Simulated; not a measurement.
```
! title: AlAs (F-43m): thermal expansion from first principles
! method: DFT LDA, scalar-relativistic, plane waves, PAW
! program: unnamed code
! settings of one run: cutoff 487.2 eV, 8×8×8 k-mesh, fixed occupations, search for lower states off, highest temperature 800 K, menu sort converge, 4×4×4 q-mesh, PAW set soft 2
! cost: 8 runs, 25 min in all on 4 threads of Arm Neoverse V1, shared host (the runs of this entry)
! notes: The program’s warnings: phonon interpolation lacks quadrupole term and thermal expansion settings.
! settings of these figures: LDA, 487.2 eV, k 8×8×8, q 4×4×4
! volume expansion coefficient at 298 K: 12.19 1e-6/K
! C_P at 298 K: 22.04 J/mol-atom/K
! entropy at 298 K: 27.43 J/mol-atom/K
! isothermal bulk modulus at 298 K: 72.75 GPa
! Grüneisen parameter at 298 K: 0.5443
! volume at 298 K: 22.42 Å³/atom
! principal linear expansion coefficients at 298 K: 4.062, 4.062, 4.062 1e-6/K
CELL_PARAMETERS angstrom
0.00000 2.81454 2.81454
2.81454 0.00000 2.81454
2.81454 2.81454 0.00000
ATOMIC_POSITIONS crystal
Al 0.00000 0.00000 0.00000
As 0.25000 0.25000 0.25000
```

[Logs are printed without paths, hosts, clocks, repeated set-up lines and the standing remarks that a program may print on its own settings, such as how far it seeks lower states.]

[Hosts, paths, dates, database ids (printed as entryN), source tags and the programs' standing remarks are cut or masked in the printed files.]

[A step with changed settings may run another functional than the one named; its input shows which.]
